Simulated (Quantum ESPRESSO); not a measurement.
# TiAu: magnetocrystalline anisotropy

Aim: the energy of TiAu with its moments along several crystal axes.

Calculated with Quantum ESPRESSO 7.5; PBE; plane waves with PseudoDojo 0.4.1 SR PBE standard potentials, then spin–orbit coupling on the fully relativistic files of the same set.

## (1) The starting structure

The structure is cubic, space group Pm-3m (No. 221). Conventional cell: a = 3.254 Å, b = 3.254 Å, c = 3.254 Å, α = 90.00°, β = 90.00°, γ = 90.00°. Ti has 8 Au at 2.82 Å nearest. Nearest to Au lie 8 Ti at 2.82 Å. Farther neighbours are not listed.

As a file:

```cif
data_structure
_symmetry_space_group_name_H-M 'Pm-3m'
_symmetry_Int_Tables_number 221
_cell_length_a 3.2540
_cell_length_b 3.2540
_cell_length_c 3.2540
_cell_angle_alpha 90.000
_cell_angle_beta 90.000
_cell_angle_gamma 90.000
_cell_volume 34.46
loop_
_atom_site_label
_atom_site_type_symbol
_atom_site_symmetry_multiplicity
_atom_site_Wyckoff_symbol
_atom_site_fract_x
_atom_site_fract_y
_atom_site_fract_z
_atom_site_occupancy
Ti1 Ti 1 b 0.50000 0.50000 0.50000 1
Au1 Au 1 a 0.00000 0.00000 0.00000 1
```

The cell comes from the Crystallography Open Database.

## (2) Collinear run on scalar-relativistic files

pw.in reads:

```
&CONTROL
  calculation = 'scf'
  prefix = 'pwscf'
  outdir = './tmp'
  pseudo_dir = './pseudo'
  disk_io = 'low'
/
&SYSTEM
  ibrav = 0
  celldm(1) = 8
  nat = 2
  ntyp = 2
  ecutwfc = 84
  nbnd = 23
  occupations = 'smearing'
  smearing = 'fd'
  degauss = 0.00367493
  nspin = 2
  starting_magnetization(1) = 0.0833
  starting_magnetization(2) = 0
/
&ELECTRONS
  conv_thr = 4d-11
  electron_maxstep = 150
  mixing_beta = 0.3
/
ATOMIC_SPECIES
Ti     47.8670 Ti.upf
Au    196.9666 Au.upf
CELL_PARAMETERS alat
   0.7686461011915    0.0000000000000    0.0000000000000
   0.0000000000000    0.7686461011915    0.0000000000000
   0.0000000000000    0.0000000000000    0.7686461011915
ATOMIC_POSITIONS crystal
Ti      0.5000000000    0.5000000000    0.5000000000
Au      0.0000000000    0.0000000000    0.0000000000
K_POINTS automatic
8 8 8 0 0 0
```

Started as:

```
$ OMP_NUM_THREADS=1 mpirun -n 4 pw.x -nk 4 -in pw.in > pw.out
```

The program printed:

```text
Program PWSCF v.7.5 starts

     Message from routine setup:
     using ibrav=0 with symmetry is DISCOURAGED, use correct ibrav instead

     K-points division:     npool     =       4
     Subspace diagonalization in iterative solution of the eigenvalue problem:

     G-vector sticks info
     --------------------
     sticks:   dense  smooth     PW     G-vecs:    dense   smooth      PW
     Sum        1005    1005    293                24111    24111    3911

     Using Slab Decomposition

     bravais-lattice index     =            0
     lattice parameter (alat)  =       8.0000  a.u.
     unit-cell volume          =     232.5141 (a.u.)^3
     number of atoms/cell      =            2
     number of atomic types    =            2
     number of electrons       =        31.00
     number of Kohn-Sham states=           23
     kinetic-energy cutoff     =      84.0000  Ry
     charge density cutoff     =     336.0000  Ry
     scf convergence threshold =      4.0E-11
     mixing beta               =       0.3000
     number of iterations used =            8  plain     mixing
     Exchange-correlation= PBE
                           (   1   4   3   4   0   0   0)

     celldm(1)=   8.000000  celldm(2)=   0.000000  celldm(3)=   0.000000
     celldm(4)=   0.000000  celldm(5)=   0.000000  celldm(6)=   0.000000

     crystal axes: (cart. coord. in units of alat)
               a(1) = (   0.768646   0.000000   0.000000 )
               a(2) = (   0.000000   0.768646   0.000000 )
               a(3) = (   0.000000   0.000000   0.768646 )

     reciprocal axes: (cart. coord. in units 2 pi/alat)
               b(1) = (  1.300989  0.000000  0.000000 )
               b(2) = (  0.000000  1.300989  0.000000 )
               b(3) = (  0.000000  0.000000  1.300989 )

     PseudoPot. # 1 for Ti read from file:
     Ti.upf
     Pseudo is Norm-conserving + core correction, Zval = 12.0
     Generated using ONCVPSP code by D. R. Hamann
     Using radial grid of 1586 points,  6 beta functions with:
                l(1) =   0
                l(2) =   0
                l(3) =   1
                l(4) =   1
                l(5) =   2
                l(6) =   2

     PseudoPot. # 2 for Au read from file:
     Au.upf
     Pseudo is Norm-conserving + core correction, Zval = 19.0
     Generated using ONCVPSP code by D. R. Hamann
     Using radial grid of 1356 points,  7 beta functions with:
                l(1) =   0
                l(2) =   0
                l(3) =   1
                l(4) =   1
                l(5) =   2
                l(6) =   2
                l(7) =   3

     atomic species   valence    mass     pseudopotential
     Ti               12.00    47.86700     Ti( 1.00)
     Au               19.00   196.96660     Au( 1.00)

     Starting magnetic structure
     atomic species   magnetization
     Ti              0.083
     Au              0.000

     48 Sym. Ops., with inversion, found

   Cartesian axes

     site n.     atom                  positions (alat units)
         1        Ti     tau(   1) = (   0.3843231   0.3843231   0.3843231  )
         2        Au     tau(   2) = (   0.0000000   0.0000000   0.0000000  )

     number of k points=    35  Fermi-Dirac smearing, width (Ry)=  0.0037
                       cart. coord. in units 2pi/alat
        k(    1) = (   0.0000000   0.0000000   0.0000000), wk =   0.0019531
        k(    2) = (   0.0000000   0.0000000   0.1626236), wk =   0.0117188
        k(    3) = (   0.0000000   0.0000000   0.3252472), wk =   0.0117188
        k(    4) = (   0.0000000   0.0000000   0.4878708), wk =   0.0117188
        k(    5) = (   0.0000000   0.0000000  -0.6504944), wk =   0.0058594
        [... 30 further k-points ...]

     Dense  grid:    24111 G-vectors     FFT dimensions: (  36,  36,  36)

     Generating pointlists ...
     new r_m :   0.2746 (alat units)  2.1967 (a.u.) for type    1
     new r_m :   0.2746 (alat units)  2.1967 (a.u.) for type    2

     Initial potential from superposition of free atoms

     starting charge      30.9983, renormalised to      31.0000
     Starting wfcs are   20 randomized atomic wfcs +    3 random wfcs

     Self-consistent Calculation

     iteration #  1     ecut=    84.00 Ry     beta= 0.30
     Davidson diagonalization with overlap
     ethr =  1.00E-02,  avg # of iterations =  3.1

     total energy              =    -415.04700161 Ry
     estimated scf accuracy    <       0.45102932 Ry

     total magnetization       =     0.89 Bohr mag/cell
     absolute magnetization    =     0.90 Bohr mag/cell

     iteration #  2     ecut=    84.00 Ry     beta= 0.30
     Davidson diagonalization with overlap
     ethr =  1.45E-03,  avg # of iterations =  2.0

     total energy              =    -415.14056897 Ry
     estimated scf accuracy    <       0.15166081 Ry

     total magnetization       =     0.78 Bohr mag/cell
     absolute magnetization    =     0.78 Bohr mag/cell

     iteration #  3     ecut=    84.00 Ry     beta= 0.30
     Davidson diagonalization with overlap
     ethr =  4.89E-04,  avg # of iterations =  1.5

     total energy              =    -415.15807315 Ry
     estimated scf accuracy    <       0.00710888 Ry

     total magnetization       =     0.90 Bohr mag/cell
     absolute magnetization    =     0.90 Bohr mag/cell

     [... further iterations left out ...]

     iteration # 17     ecut=    84.00 Ry     beta= 0.30
     Davidson diagonalization with overlap
     ethr =  1.94E-11,  avg # of iterations =  1.0

     total energy              =    -415.16075261 Ry
     estimated scf accuracy    <       0.00000001 Ry

     total magnetization       =     1.06 Bohr mag/cell
     absolute magnetization    =     1.06 Bohr mag/cell

     iteration # 18     ecut=    84.00 Ry     beta= 0.30
     Davidson diagonalization with overlap
     ethr =  1.94E-11,  avg # of iterations =  2.0

     total energy              =    -415.16075262 Ry
     estimated scf accuracy    <          2.4E-09 Ry

     total magnetization       =     1.06 Bohr mag/cell
     absolute magnetization    =     1.06 Bohr mag/cell

     iteration # 19     ecut=    84.00 Ry     beta= 0.30
     Davidson diagonalization with overlap
     ethr =  7.85E-12,  avg # of iterations =  1.0

     total energy              =    -415.16075262 Ry
     estimated scf accuracy    <          1.7E-10 Ry

     total magnetization       =     1.06 Bohr mag/cell
     absolute magnetization    =     1.06 Bohr mag/cell

     iteration # 20     ecut=    84.00 Ry     beta= 0.30
     Davidson diagonalization with overlap
     ethr =  5.50E-13,  avg # of iterations =  2.0

     Magnetic moment per site  (integrated on atomic sphere of radius R)
     atom   1 (R=0.275)  charge= 10.2865  magn=  0.7746
     atom   2 (R=0.275)  charge= 17.2477  magn=  0.0814

     End of self-consistent calculation

     [... lines left out ...]
     the Fermi energy is    17.3876 ev

!    total energy              =    -415.16075262 Ry
     estimated scf accuracy    <          1.1E-11 Ry
     smearing contrib. (-TS)   =      -0.00103091 Ry
     internal energy E=F+TS    =    -415.15972171 Ry

     The total energy is F=E-TS. E is the sum of the following terms:
     one-electron contribution =    -133.87900472 Ry
     hartree contribution      =      80.75989430 Ry
     xc contribution           =     -69.55912555 Ry
     ewald contribution        =    -292.48148574 Ry

     total magnetization       =     1.06 Bohr mag/cell
     absolute magnetization    =     1.06 Bohr mag/cell

     convergence has been achieved in  20 iterations

=------------------------------------------------------------------------------=
   JOB DONE.
=------------------------------------------------------------------------------=
```

Wall time 30 s (4 MPI ranks of Arm Neoverse V1, shared host); peak memory 0.32 GiB; 2 min of CPU time.

Spin moment in the atom's sphere by atom:

| atom | spin moment in the atom's sphere (μB) |
| --- | --- |
| Ti1 | 0.775 |
| Au2 | 0.081 |

Read from the output:

- smearing term TS: 0.01403 eV
- magnetization: 1.059 μB
- absolute magnetization: 1.063 μB
- final state: ferromagnetic

## (3) One pass along [001] on 10×10×10

Each pass runs in a folder of its own that holds a copy of a collinear save from that input. The collinear spin density is turned to the axis, and its potential is diagonalised once with spin–orbit coupling on fully relativistic PseudoDojo files; the sums over occupied states, with the smearing term, are then compared.

pass.in reads:

```
&CONTROL
  calculation = 'nscf'
  prefix = 'pwscf'
  outdir = './tmp'
  pseudo_dir = './pseudo_fr'
  disk_io = 'low'
/
&SYSTEM
  ibrav = 0
  celldm(1) = 8
  nat = 2
  ntyp = 2
  ecutwfc = 84
  nbnd = 46
  occupations = 'smearing'
  smearing = 'fd'
  degauss = 0.00367493
  noncolin = .true.
  lspinorb = .true.
  lforcet = .true.
  starting_magnetization(1) = 0.0833
  angle1(1) = 0
  angle2(1) = 0
  starting_magnetization(2) = 0
  angle1(2) = 0
  angle2(2) = 0
/
&ELECTRONS
  conv_thr = 4d-11
  electron_maxstep = 150
  mixing_beta = 0.3
  startingpot = 'file'
  startingwfc = 'random'
  diago_thr_init = 1d-09
  diago_full_acc = .true.
/
ATOMIC_SPECIES
Ti     47.8670 Ti.upf
Au    196.9666 Au.upf
CELL_PARAMETERS alat
   0.7686461011915    0.0000000000000    0.0000000000000
   0.0000000000000    0.7686461011915    0.0000000000000
   0.0000000000000    0.0000000000000    0.7686461011915
ATOMIC_POSITIONS crystal
Ti      0.5000000000    0.5000000000    0.5000000000
Au      0.0000000000    0.0000000000    0.0000000000
K_POINTS automatic
10 10 10 0 0 0
```

Started as:

```
$ OMP_NUM_THREADS=1 mpirun -n 4 pw.x -nk 4 -in pass.in > pass.out
```

The program printed:

```text
[banner, memory and clock lines left out]
Program PWSCF v.7.5 starts

     Fixed quantization axis for GGA:     0.000000    0.000000    1.000000
     Message from routine setup:
     using ibrav=0 with symmetry is DISCOURAGED, use correct ibrav instead

     bravais-lattice index     =            0
     lattice parameter (alat)  =       8.0000  a.u.
     unit-cell volume          =     232.5141 (a.u.)^3
     number of atoms/cell      =            2
     number of atomic types    =            2
     number of electrons       =        31.00
     number of Kohn-Sham states=           46
     kinetic-energy cutoff     =      84.0000  Ry
     charge density cutoff     =     336.0000  Ry
     Exchange-correlation= PBE
                           (   1   4   3   4   0   0   0)
     Noncollinear calculation with spin-orbit

     [... lines left out ...]
     PseudoPot. # 1 for Ti read from file:
     Ti.upf
     Pseudo is Norm-conserving + core correction, Zval = 12.0

     PseudoPot. # 2 for Au read from file:
     Au.upf
     Pseudo is Norm-conserving + core correction, Zval = 19.0

     atomic species   valence    mass     pseudopotential
     Ti               12.00    47.86700     Ti( 1.00)
     Au               19.00   196.96660     Au( 1.00)

     16 Sym. Ops., with inversion, found

   Cartesian axes

     site n.     atom                  positions (alat units)
         1        Ti     tau(   1) = (   0.3843231   0.3843231   0.3843231  )
         2        Au     tau(   2) = (   0.0000000   0.0000000   0.0000000  )

     number of k points=   126  Fermi-Dirac smearing, width (Ry)=  0.0037

     Number of k-points >= 100: set verbosity='high' to print them.

     Dense  grid:    24111 G-vectors     FFT dimensions: (  36,  36,  36)

     Generating pointlists ...
     new r_m :   0.2746 (alat units)  2.1967 (a.u.) for type    1
     new r_m :   0.2746 (alat units)  2.1967 (a.u.) for type    2
     Message from routine read_rhog:
     some spin components not found

 -----------
Spin angles Theta, Phi (degree) =   0.0000  0.0000
 -----------

     The potential is recalculated from file :
     [... lines left out ...]
     Starting wfcs are random

     Band Structure Calculation
     Davidson diagonalization with overlap

     ethr =  1.00E-09,  avg # of iterations = 35.6

     End of band structure calculation

     Number of k-points >= 100: set verbosity='high' to print the bands.

     the Fermi energy is    17.4127 ev
     (compare with:    17.3876 eV, computed in scf)
```

It took 1.9 min on 4 MPI ranks; peak memory 0.82 GiB.

## (4) One pass along [111] on 10×10×10

pass.in: that of step 3 with these lines changed.

```diff
@@ -21,7 +21,7 @@
   starting_magnetization(1) = 0.0833
-  angle1(1) = 0
-  angle2(1) = 0
+  angle1(1) = 54.7356
+  angle2(1) = 45
   starting_magnetization(2) = 0
-  angle1(2) = 0
-  angle2(2) = 0
+  angle1(2) = 54.7356
+  angle2(2) = 45
 /
```

The program printed:

```text
     [... lines left out ...]
Program PWSCF v.7.5 starts
     [... lines left out ...]
     number of atoms/cell      =            2
     [... lines left out ...]
     number of electrons       =        31.00
     number of Kohn-Sham states=           46
     kinetic-energy cutoff     =      84.0000  Ry
     charge density cutoff     =     336.0000  Ry
     [... lines left out ...]
     Noncollinear calculation with spin-orbit
     [... lines left out ...]
     12 Sym. Ops., with inversion, found
     [... lines left out ...]
     number of k points=   116  Fermi-Dirac smearing, width (Ry)=  0.0037
     [... lines left out ...]
Spin angles Theta, Phi (degree) =  54.7356 45.0000
     [... lines left out ...]
     the Fermi energy is    17.4131 ev
     (compare with:    17.3876 eV, computed in scf)
```

The job ended after 1.7 min (4 MPI ranks; peak memory 0.78 GiB; 6.9 min of CPU time).

## (5) One pass along [110] on 10×10×10

pass.in: that of step 4 with these lines changed.

```diff
@@ -21,6 +21,6 @@
   starting_magnetization(1) = 0.0833
-  angle1(1) = 54.7356
+  angle1(1) = 90
   angle2(1) = 45
   starting_magnetization(2) = 0
-  angle1(2) = 54.7356
+  angle1(2) = 90
   angle2(2) = 45
```

The program printed:

```text
     [... lines left out ...]
Program PWSCF v.7.5 starts
     [... lines left out ...]
     number of atoms/cell      =            2
     [... lines left out ...]
     number of electrons       =        31.00
     number of Kohn-Sham states=           46
     kinetic-energy cutoff     =      84.0000  Ry
     charge density cutoff     =     336.0000  Ry
     [... lines left out ...]
     Noncollinear calculation with spin-orbit
     [... lines left out ...]
      8 Sym. Ops., with inversion, found
     [... lines left out ...]
     number of k points=   186  Fermi-Dirac smearing, width (Ry)=  0.0037
     [... lines left out ...]
Spin angles Theta, Phi (degree) =  90.0000 45.0000
     [... lines left out ...]
     the Fermi energy is    17.4130 ev
     (compare with:    17.3876 eV, computed in scf)
```

It took 2.8 min on 4 MPI ranks; peak memory 1.1 GiB; 11 min of CPU time.

## (6) The smearing term

The sum of energies times occupations is what pw.x prints as eband (for fewer than 100 k points). With Fermi–Dirac smearing the quantity to compare holds −TS as well, computed here from the energies and weights in the run's XML file (meV a cell, from the first axis, mesh 10×10×10):

| axis | plain sum | −TS | free energy |
| --- | --- | --- | --- |
| [001] | 0.0000 | 0.0000 | 0.0000 |
| [111] | 0.0643 | -0.0484 | 0.0159 |
| [110] | 0.0400 | -0.0303 | 0.0097 |

## (7) Shares of the atoms

projwfc.x runs in the folder of each pass; ef_0 is the Fermi energy of the pass along the first axis on this mesh. The input for the second axis:

projwfc.in reads:

```
&PROJWFC
  prefix = 'pwscf'
  outdir = './tmp'
  lsym = .false.
  filproj = 'proj'
  lforcet = .true.
  ef_0 = 17.41271517
  ngauss = -99
  degauss = 0.00367493
  DeltaE = 0.05
/
```

Started as:

```
$ OMP_NUM_THREADS=1 mpirun -n 4 projwfc.x -nk 4 -in projwfc.in > projwfc.out
```

Wall time 3.1 s (4 MPI ranks); peak memory 0.24 GiB.

The plain sum projected on atomic orbitals, with energies counted from the first axis' chemical potential (meV, from the first axis):

| atom | [111] | [110] |
| --- | --- | --- |
| Ti1 | 0.057 | 0.037 |
| Au2 | 0.011 | 0.007 |

## (8) Anisotropy

A pass yields neither state nor moment: for the force theorem these columns are the collinear run's. Anisotropy, by row:

| way | mesh | axis | state | energy less the first axis' (meV a primitive cell) | largest spin moment (μB) | CPU time (s) |
| --- | --- | --- | --- | --- | --- | --- |
| force theorem | 10x10x10 | [001] | ferromagnetic | 0 | 0.7746 | 458.1 |
| force theorem | 10x10x10 | [111] | ferromagnetic | 0.01587 | 0.7746 | 411.6 |
| force theorem | 10x10x10 | [110] | ferromagnetic | 0.009683 | 0.7746 | 670.2 |

## (9) Results

| Item | Value |
| --- | --- |
| state | ferromagnetic |
| largest spin moment | 0.775 μB |
| easy axis of those tried, on this mesh | not resolved |
| energy along [111] less [001] (force theorem) | 0.0159 meV a primitive cell, 0.074 MJ/m³ |

What this shows: On 10×10×10, leaving out the smearing term would shift a difference by 0.048 meV, against 0.016 meV for the largest. On 10×10×10, in the projected sum for [111] the largest share falls on Ti1; the shares lack the smearing term and what the atomic orbitals miss, so they do not add up to the whole. Differences this small usually change with the mesh, so the easy axis is taken as not resolved. One mesh cannot show that the size is converged, and with itinerant moments even the sign can change with the mesh. Shape anisotropy is not included. The moments were started parallel in the primitive cell; if the crystal orders otherwise, its anisotropy is another.

[Logs and program files are shortened in this print: banners, set-up blocks, solver, clock and traceback lines can be left out without a mark of their own.]

[Logs are printed without paths, hosts, clocks, repeated set-up lines and the standing remarks that a program may print on its own settings, such as how far it seeks lower states.]

[Hosts, paths, dates, database ids (printed as entryN), source tags and the programs' standing remarks are cut or masked in the printed files.]

[Where a cell is said to come from a database of computed structures, the database is the Materials Project.]
